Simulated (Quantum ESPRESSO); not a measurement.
# Bands by layer and vacuum level of the (001) face of hcp Mg (5-atom slab), part 3 of 3

How far below the vacuum do the levels of the (001) face of hcp Mg (5-atom slab) lie, and where along the normal do they sit?

What experiments report for this system:
- Work function, clean Mg(0001) work function: 3.84 eV (clean Mg surface, quoted literature value; literature value quoted for comparison; surface orientation of the measured sample not stated explicitly). Quoted in “O adsorption and incipient oxidation of the Mg(0001) surface”, 2003, arxiv:cond-mat/0307038.
- Relaxation, expansion of first interlayer distance relative to bulk spacing: 1.7 % (clean Mg(0001), quoted literature value; literature value quoted for comparison; temperature not stated). Quoted in “O adsorption and incipient oxidation of the Mg(0001) surface”, 2003, arxiv:cond-mat/0307038.

Quantum ESPRESSO 7.5; DFT, PBEsol, plane waves, ultrasoft GBRV pseudopotentials, scalar-relativistic.

So far, work function, upper face (eV): step 4 (planar potential and vacuum level) 3.81.

### Step 5. Bands by layer

The bands are solved at chosen points on the fixed potential, and their plane-wave coefficients give each state's share by layer.

bands.in

```
&control
  calculation = 'bands'
  prefix = 'pes'
  outdir = './tmp'
  pseudo_dir = './pp'
  verbosity = 'high'
/
&system
  ibrav = 0
  nat = 5
  ntyp = 1
  ecutwfc = 40.0
  ecutrho = 200.0
  occupations = 'smearing'
  nbnd = 33
  smearing = 'fd'
  degauss = 0.00367
/
&electrons
  conv_thr = 3e-08
  mixing_beta = 0.3
  electron_maxstep = 120
  mixing_mode = 'local-TF'
  diago_full_acc = .true.
/
ATOMIC_SPECIES
Mg 24.3050 mg_pbesol_v1.4.uspp.F.UPF
CELL_PARAMETERS angstrom
 3.208999910 0.000000000 0.000000000
 1.604499960 2.779074150 0.000000000
 0.000000000 0.000000000 24.422831910
ATOMIC_POSITIONS crystal
Mg 0.000000000 0.000000000 0.713492830
Mg 0.666666670 0.666666670 0.606164590
Mg 0.000000000 0.000000000 0.500000000
Mg 0.666666670 0.666666670 0.393835410
Mg 0.000000000 0.000000000 0.286507170
K_POINTS crystal
48
 -0.33333333 0.33333333 0.00000000 1
 -0.36666667 0.31666667 0.00000000 1
 -0.40000000 0.30000000 0.00000000 1
 -0.43333333 0.28333333 0.00000000 1
 -0.46666667 0.26666667 0.00000000 1
 0.50000000 0.25000000 0.00000000 1
 ! [... 40 more points ...]
 -0.36666667 0.26666667 0.00000000 1
 -0.35000000 0.30000000 0.00000000 1
```

Command:

```sh
OMP_NUM_THREADS=1 mpirun -n 4 pw.x -nk 4 -in bands.in > bands.out
```

Log:

```text
[banner, memory and clock lines left out]
Program PWSCF v.7.5 starts

          URL

     Atomic positions and unit cell read from directory:
     ./tmp/pes.save/

     Message from routine setup:
     using ibrav=0 with symmetry is DISCOURAGED, use correct ibrav instead

     G-vector sticks info

     bravais-lattice index     =            0
     lattice parameter (alat)  =       6.0641  a.u.
     unit-cell volume          =    1469.8143 (a.u.)^3
     number of atoms/cell      =            5
     number of atomic types    =            1
     number of electrons       =        50.00
     number of Kohn-Sham states=           33
     kinetic-energy cutoff     =      40.0000  Ry
     charge density cutoff     =     200.0000  Ry
     Exchange-correlation= SLA  PW   PSX  PSC
                           (   1   4  10   8   0   0   0)

     celldm(1)=   6.064131  celldm(2)=   0.000000  celldm(3)=   0.000000
     celldm(4)=   0.000000  celldm(5)=   0.000000  celldm(6)=   0.000000

     crystal axes: (cart. coord. in units of alat)
               a(1) = (   1.000000   0.000000   0.000000 )
               a(2) = (   0.500000   0.866025   0.000000 )
               a(3) = (   0.000000   0.000000   7.610730 )

     reciprocal axes: (cart. coord. in units 2 pi/alat)
               b(1) = (  1.000000 -0.577351  0.000000 )
               b(2) = (  0.000000  1.154701  0.000000 )
               b(3) = (  0.000000  0.000000  0.131393 )

     PseudoPot. # 1 for Mg read from file:
     ./pp/mg_pbesol_v1.4.uspp.F.UPF
     Pseudo is Ultrasoft, Zval = 10.0
     Generated by new atomic code, or converted to UPF format
     Using radial grid of  821 points,  7 beta functions with:
                l(1) =   0
                l(2) =   0
                l(3) =   0
                l(4) =   1
                l(5) =   1
                l(6) =   2
                l(7) =   2
     Q(r) pseudized with  8 coefficients,  rinner =    1.200   1.200   1.200
                                                       1.200   1.200

     atomic species   valence    mass     pseudopotential
     Mg               10.00    24.30500     Mg( 1.00)

     12 Sym. Ops. (no inversion) found

                                    s                        frac. trans.

      isym =  1     identity

 cryst.   s( 1) = (     1          0          0      )
                  (     0          1          0      )
                  (     0          0          1      )

 cart.    s( 1) = (  1.0000000 -0.0000000  0.0000000 )
                  (  0.0000000  1.0000000  0.0000000 )
                  (  0.0000000  0.0000000  1.0000000 )

      isym =  2     180 deg rotation - cart. axis [0,1,0]

 cryst.   s( 2) = (    -1          0          0      )
                  (    -1          1          0      )
                  (     0          0         -1      )

 cart.    s( 2) = ( -1.0000000  0.0000000  0.0000000 )
[...]
isym =  3     120 deg rotation - cryst. axis [0,0,1]

 cryst.   s( 3) = (    -1          1          0      )
[...]
cart.    s( 3) = ( -0.5000000 -0.8660258  0.0000000 )
[...]
isym =  4     120 deg rotation - cryst. axis [0,0,-1]

 cryst.   s( 4) = (     0         -1          0      )
[...]
cart.    s( 4) = ( -0.5000000  0.8660258  0.0000000 )
[...]
isym =  5     180 deg rotation - cryst. axis [1,-1,0]

 cryst.   s( 5) = (     1         -1          0      )
[...]
cart.    s( 5) = (  0.5000000 -0.8660258  0.0000000 )
[...]
isym =  6     180 deg rotation - cryst. axis [2,1,0]

 cryst.   s( 6) = (     0          1          0      )
[...]
cart.    s( 6) = (  0.5000000  0.8660258  0.0000000 )
[...]
isym =  7     inv. 180 deg rotation - cart. axis [0,0,1]

 cryst.   s( 7) = (     1          0          0      )
[...]
cart.    s( 7) = (  1.0000000 -0.0000000  0.0000000 )
[...]
Smooth grid:    50129 G-vectors     FFT dimensions: (  25,  25, 192)

     Dynamical RAM for                 wfc:       3.16 MB

     Dynamical RAM for     wfc (w. buffer):       3.16 MB

     Dynamical RAM for           str. fact:       1.07 MB

     Dynamical RAM for           local pot:       0.00 MB

     Dynamical RAM for          nlocal pot:       9.10 MB

     Dynamical RAM for                qrad:       1.51 MB

     Dynamical RAM for          rho,v,vnew:       6.82 MB

     Dynamical RAM for           G-vectors:       4.41 MB

     Dynamical RAM for          h,s,v(r/c):       0.20 MB

     Dynamical RAM for          <psi|beta>:       0.05 MB

     Dynamical RAM for                 psi:       6.32 MB

     Dynamical RAM for                hpsi:       6.32 MB

     Dynamical RAM for                spsi:       6.32 MB

     Dynamical RAM for      wfcinit/wfcrot:       6.35 MB

     Dynamical RAM for           addusdens:      57.12 MB

     The potential is recalculated from file :
     ./tmp/pes.save/charge-density

     negative rho (up, down):  2.675E-05 0.000E+00
     Starting wfcs are   25 randomized atomic wfcs +    8 random wfcs

     Band Structure Calculation
     Davidson diagonalization with overlap

     Computing kpt #:     1  of    12 on this pool

     Computing kpt #:     2  of    12 on this pool

     Computing kpt #:     3  of    12 on this pool

     Computing kpt #:     4  of    12 on this pool

     Computing kpt #:     5  of    12 on this pool

     Computing kpt #:     6  of    12 on this pool

[...]
Computing kpt #:    10  of    12 on this pool

     Computing kpt #:    11  of    12 on this pool

     Computing kpt #:    12  of    12 on this pool

     ethr =  6.00E-11,  avg # of iterations = 33.2

     End of band structure calculation

          k =-0.3333 0.5774 0.0000 (  6312 PWs)   bands (ev):

   -74.8218 -74.8218 -74.5866 -74.5866 -74.5276 -41.8002 -41.8002 -41.7755
   -41.7755 -41.7754 -41.7754 -41.5525 -41.5519 -41.5518 -41.5518 -41.5507
   -41.5500 -41.4931 -41.4927 -41.4903   0.6734   0.6771   0.7180   1.0470
     1.1603   1.2957   1.6212   1.9634   2.8514   3.0536   3.5252   3.6802
     4.4301

          k =-0.3667 0.5774 0.0000 (  6322 PWs)   bands (ev):

   -74.8218 -74.8218 -74.5867 -74.5867 -74.5276 -41.8002 -41.8002 -41.7765
   -41.7765 -41.7743 -41.7743 -41.5533 -41.5529 -41.5509 -41.5508 -41.5507
[...]
4.2062

          k =-0.4000 0.5774 0.0000 (  6334 PWs)   bands (ev):

[...]
4.2320

          k =-0.4333 0.5774 0.0000 (  6334 PWs)   bands (ev):

[...]
4.5293

          k =-0.4667 0.5774 0.0000 (  6330 PWs)   bands (ev):

[...]
4.7387

          k = 0.5000-0.0000 0.0000 (  6338 PWs)   bands (ev):

[...]
5.1159

          k = 0.4667-0.0000 0.0000 (  6304 PWs)   bands (ev):

[...]
k = 0.4333 0.0000 0.0000 (  6284 PWs)   bands (ev):

[...]
k = 0.4000-0.0000 0.0000 (  6266 PWs)   bands (ev):

[...]
k = 0.3667-0.0000 0.0000 (  6254 PWs)   bands (ev):

[...]
k = 0.3333 0.0000 0.0000 (  6260 PWs)   bands (ev):

[...]
k = 0.3000-0.0000 0.0000 (  6250 PWs)   bands (ev):

[...]
k = 0.2667-0.0000 0.0000 (  6258 PWs)   bands (ev):

[...]
k = 0.2333 0.0000 0.0000 (  6254 PWs)   bands (ev):

[...]
k = 0.1333 0.0000 0.0000 (  6246 PWs)   bands (ev):

[...]
k = 0.0333 0.0000 0.0000 (  6225 PWs)   bands (ev):

[...]
k = 0.0000 0.0000 0.0000 (  6201 PWs)   bands (ev):

[...]
k = 0.4444-0.2566 0.0000 (  6286 PWs)   bands (ev):

[...]
k = 0.4722-0.2726 0.0000 (  6298 PWs)   bands (ev):

[...]
k = 0.5000-0.2887 0.0000 (  6300 PWs)   bands (ev):

[...]
k =-0.4833 0.3175 0.0000 (  6288 PWs)   bands (ev):

[...]
k =-0.3833 0.4907 0.0000 (  6336 PWs)   bands (ev):

[...]
4.5202

          k =-0.3667 0.5196 0.0000 (  6336 PWs)   bands (ev):

[...]
4.6401

          k =-0.3500 0.5485 0.0000 (  6328 PWs)   bands (ev):

[...]
-41.7765 -41.7742 -41.7742 -41.5533 -41.5530 -41.5508 -41.5507 -41.5506
   -41.5500 -41.4940 -41.4917 -41.4903   0.3896   0.4229   0.8168   0.9586
     1.2731   1.4708   1.7325   1.9607   2.8961   3.0640   3.3760   4.0629
     4.3018

     XML data file, pseudopotentials, collected wavefunctions

                                        0.00s GPU  (     492 calls)
```

Wall time 19 s (4 MPI ranks of Arm Neoverse V2, shared host); 74 s of CPU time.

A(k,E), total over k along the path and E. Zero: Fermi level.

Ten even steps from '0' (0.0 eV⁻¹) to '9' (5.1 eV⁻¹), each cell a mean:
```
364252003200000231162132001543
543763100133333100012233345445
536930120000000001332323321236
255320013100000031014241001542
335102000232223200014522356353
684211200000000000120333321346
952020120000000002102233333349
721202002200000131021232233479
132110200123333100210244346751
022120021000000002102036777400
003212002210000220021225631000
002220200023332100211231000000
000312021000000002112220000000
000132202200000230122300000000
000023120123333101223000000000
000003213100000022231000000000
000000331232123312310000000000
000000133201110133100000000000
000000003333333331000000000000
000000000133333200000000000000
000000000000000000000000000000
000000000000000000000000000000
```
Columns: k along the path (Å⁻¹) from 0 to 3.09; rows upwards: E (eV) from -7.7 to 3.18.

A(k,E), top over k along the path and E. Zero: Fermi level.

Ten even steps from '_' (0.00 eV⁻¹) to '@' (0.94 eV⁻¹), each cell a mean:
```
--##**--**..____++--..__..__..--++::..##--::==::..__..++++--
**++==@@++==::____::++++++++++--______::----====++****==++++
**==%%@@::__::--__________________::==--::++::====--....==##
--##**::--____..==::__________..==--____++--++..____..++++::
++==--..__--______--============______::==**----==##%%==**++
@@%%--::....--________......________::::__--======::::==++@@
%%==--__::....--__________________--::__::..============**%%
----..::__--____==--__________::==..__::....------++++****--
__::--::..__--..__..==========::____::..__--==**++**##++::__
__..::::::..__--..______________..--..__--..--++**==--..____
____::::..--____----..______..----____--..--::::::..________
____..::--__--..__..--======--..____--..::::::______________
______::::--..--..________________--..::--::________________
________::::--__----..________::==....--::..________________
________..--::--__..--========::__::--::..__________________
__________..::::==..__________..==--::::____________________
____________..--..--==--::--====..::::______________________
______________..--::....::::....--::________________________
________________..::----------::..__________________________
____________________............____________________________
____________________________________________________________
____________________________________________________________
```
Columns: k along the path (Å⁻¹) from 0 to 3.09; rows upwards: E (eV) from -7.7 to 3.18.

A(k,E), middle over k along the path and E. Zero: Fermi level.

Ten even steps from '0' (0.00 eV⁻¹) to '9' (1.52 eV⁻¹), each cell a mean:
```
233122001000000010031011000332
432352000011111000002111123233
334630010000000000121211211224
232310001000000010012120000321
314101000111111100013311123233
354100100000000000110122211343
651010010000000001101122233234
721101001100000010010211222139
211000100011111100100132211461
021110010000000001001032257400
002111001100000110010206741000
002120100011111000101121000000
000202010000000001011120000000
000111201100000110121300000000
000021120011111001202100000000
000003012100000021021000000000
000000200232122200220000000000
000000130001110003200000000000
000000003200000131000000000000
000000000233333200000000000000
000000000000100000000000000000
000000000000000000000000000000
```
Columns: k along the path (Å⁻¹) from 0 to 3.09; rows upwards: E (eV) from -7.7 to 3.18.

Peaks of A(k,E) at the labelled points: for each region the eleven nearest the zero at most, each over 6 % of that point's highest, and the highest may be left out; weight and spread sum the levels within three half widths or 0.3 eV, so near peaks share levels. Peaks of the spectral function, the first 40 of 74 rows:

| point | weight on | E (eV) | A (1/eV) | weight near the peak | rms spread of levels (eV) |
| --- | --- | --- | --- | --- | --- |
| K | total | -0.4 | 11.57 | 3 | 0.02 |
| K | total | -0.02 | 6.501 | 3 | 0.102 |
| K | total | 0.06 | 6.864 | 3 | 0.102 |
| K | total | 0.18 | 5.98 | 3 | 0.102 |
| K | total | 0.52 | 4.73 | 1 | 0 |
| K | total | 0.86 | 4.418 | 1 | 0 |
| K | total | 1.76 | 4.72 | 2 | 0.101 |
| K | total | 1.96 | 4.754 | 2 | 0.101 |
| K | total | 2.44 | 5.071 | 2 | 0.078 |
| K | total | 2.58 | 5.018 | 2 | 0.078 |
| K | top | -0.4 | 0.78 | 0.188 | 0.02 |
| K | top | 0.08 | 1.385 | 0.631 | 0.093 |
| K | top | 0.2 | 1.657 | 0.631 | 0.093 |
| K | top | 0.52 | 1.43 | 0.315 | 0 |
| K | top | 0.86 | 1.247 | 0.286 | 0 |
| K | top | 1.76 | 1.046 | 0.474 | 0.101 |
| K | top | 1.96 | 1.184 | 0.474 | 0.101 |
| K | top | 2.58 | 1.307 | 0.411 | 0.07 |
| K | middle | -0.4 | 4.328 | 1.155 | 0.021 |
| K | middle | -0.06 | 0.617 | 0.133 | 0.089 |
| K | middle | 0.52 | 0.923 | 0.203 | 0 |
| K | middle | 0.86 | 1.237 | 0.292 | 0 |
| K | middle | 1.76 | 1.331 | 0.423 | 0.09 |
| K | middle | 1.94 | 0.685 | 0.423 | 0.09 |
| K | middle | 2.44 | 1.28 | 0.424 | 0.073 |
| Γ | total | -6.68 | 4.044 | 1 | 0 |
| Γ | total | -6.14 | 4.097 | 1 | 0 |
| Γ | total | -5.26 | 4.014 | 1 | 0 |
| Γ | total | -4.06 | 4.017 | 1 | 0 |
| Γ | total | -2.52 | 3.989 | 1 | 0 |
| Γ | total | -1.1 | 4.006 | 1 | 0 |
| Γ | total | 0.8 | 3.951 | 1 | 0 |
| Γ | total | 2.42 | 3.978 | 1 | 0 |
| Γ | top | -6.68 | 0.292 | 0.068 | 0 |
| Γ | top | -6.14 | 0.817 | 0.202 | 0 |
| Γ | top | -5.26 | 1.093 | 0.274 | 0 |
| Γ | top | -4.06 | 1.002 | 0.25 | 0 |
| Γ | top | -2.52 | 0.945 | 0.237 | 0 |
| Γ | top | -1.1 | 1.019 | 0.254 | 0 |
| Γ | top | 0.8 | 1.123 | 0.284 | 0 |

States with weight above 0.08 nearest the zero at K of the zone, within the window kept, -6.7 to 3.2 eV (levels that the program groups as degenerate share a row):

| E (eV) | weight, total | weight, top | weight, middle |
| --- | --- | --- | --- |
| -0.42 | 1.00 | 0.05 | 0.24 |
| -0.42 | 1.00 | 0.07 | 0.36 |
| -0.38 | 1.00 | 0.06 | 0.55 |
| -0.05 | 1.00 | 0.09 | 0.07 |
| 0.06 | 1.00 | 0.21 | 0.04 |
| 0.20 | 1.00 | 0.33 | 0.02 |
| 0.52 | 1.00 | 0.32 | 0.20 |
| 0.87 | 1.00 | 0.29 | 0.29 |
| 1.75 | 1.00 | 0.22 | 0.31 |
| 1.96 | 1.00 | 0.26 | 0.11 |

States with weight above 0.08 nearest the zero at Γ of the zone, within the window kept, -6.7 to 3.2 eV (levels that the program groups as degenerate share a row):

| E (eV) | weight, total | weight, top | weight, middle |
| --- | --- | --- | --- |
| -6.67 | 1.00 | 0.07 | 0.37 |
| -6.14 | 1.00 | 0.20 | 0.05 |
| -5.25 | 1.00 | 0.27 | 0.28 |
| -4.06 | 1.00 | 0.25 | 0.15 |
| -2.53 | 1.00 | 0.24 | 0.17 |
| -1.10 | 1.00 | 0.25 | 0.17 |
| 0.81 | 1.00 | 0.28 | 0.14 |
| 2.41 | 1.00 | 0.31 | 0.12 |

States with weight above 0.08 nearest the zero at M of the zone, within the window kept, -6.7 to 3.2 eV (levels that the program groups as degenerate share a row):

| E (eV) | weight, total | weight, top | weight, middle |
| --- | --- | --- | --- |
| -1.94 | 1.00 | 0.06 | 0.30 |
| -1.91 | 1.00 | 0.07 | 0.45 |
| -1.49 | 1.00 | 0.14 | 0.06 |
| -1.35 | 1.00 | 0.27 | 0.03 |
| -0.82 | 1.00 | 0.29 | 0.26 |
| -0.22 | 1.00 | 0.25 | 0.30 |
| 0.61 | 1.00 | 0.22 | 0.16 |
| 0.77 | 1.00 | 0.26 | 0.17 |
| 2.07 | 1.00 | 0.23 | 0.19 |
| 2.31 | 1.00 | 0.27 | 0.14 |

### Step 6. Outcome

```
work function : 3.81 eV
```

What this shows: The Fermi level of the (001) face of hcp Mg (5-atom slab) lies 3.81 eV below the vacuum. No level with weight over 0.3 between −3.0 and 3.0 eV at the labelled points has over 36 % of its weight in the top region and under 6 % in the middle, the test used here for a surface state; levels near these limits can still be surface states of a thicker slab. Against experiment, the work function is 3.81 eV here and 3.84 eV measured (quoted in “O adsorption and incipient oxidation of the Mg(0001) surface”, 2003, arxiv:cond-mat/0307038), alike to 0.05 eV. Small or evenly spaced maxima in the DOS and spectra can be ripples of the k-mesh or the slab's few quantum-well levels. The slab's own atoms span 10.4 Å, so bulk bands appear as a few quantum-well levels, and states of the two faces can mix.

[Logs are printed without paths, hosts, clocks, repeated set-up lines and the standing remarks that a program may print on its own settings, such as how far it seeks lower states.]

[Hosts, paths, dates, database ids (printed as entryN), source tags and the programs' standing remarks are cut or masked in the printed files.]

[Maps of the electrostatic potential energy from the unnamed code leave out the sawtooth potential of an applied field or a dipole correction, so their vacuum need not be flat; work functions include it.]
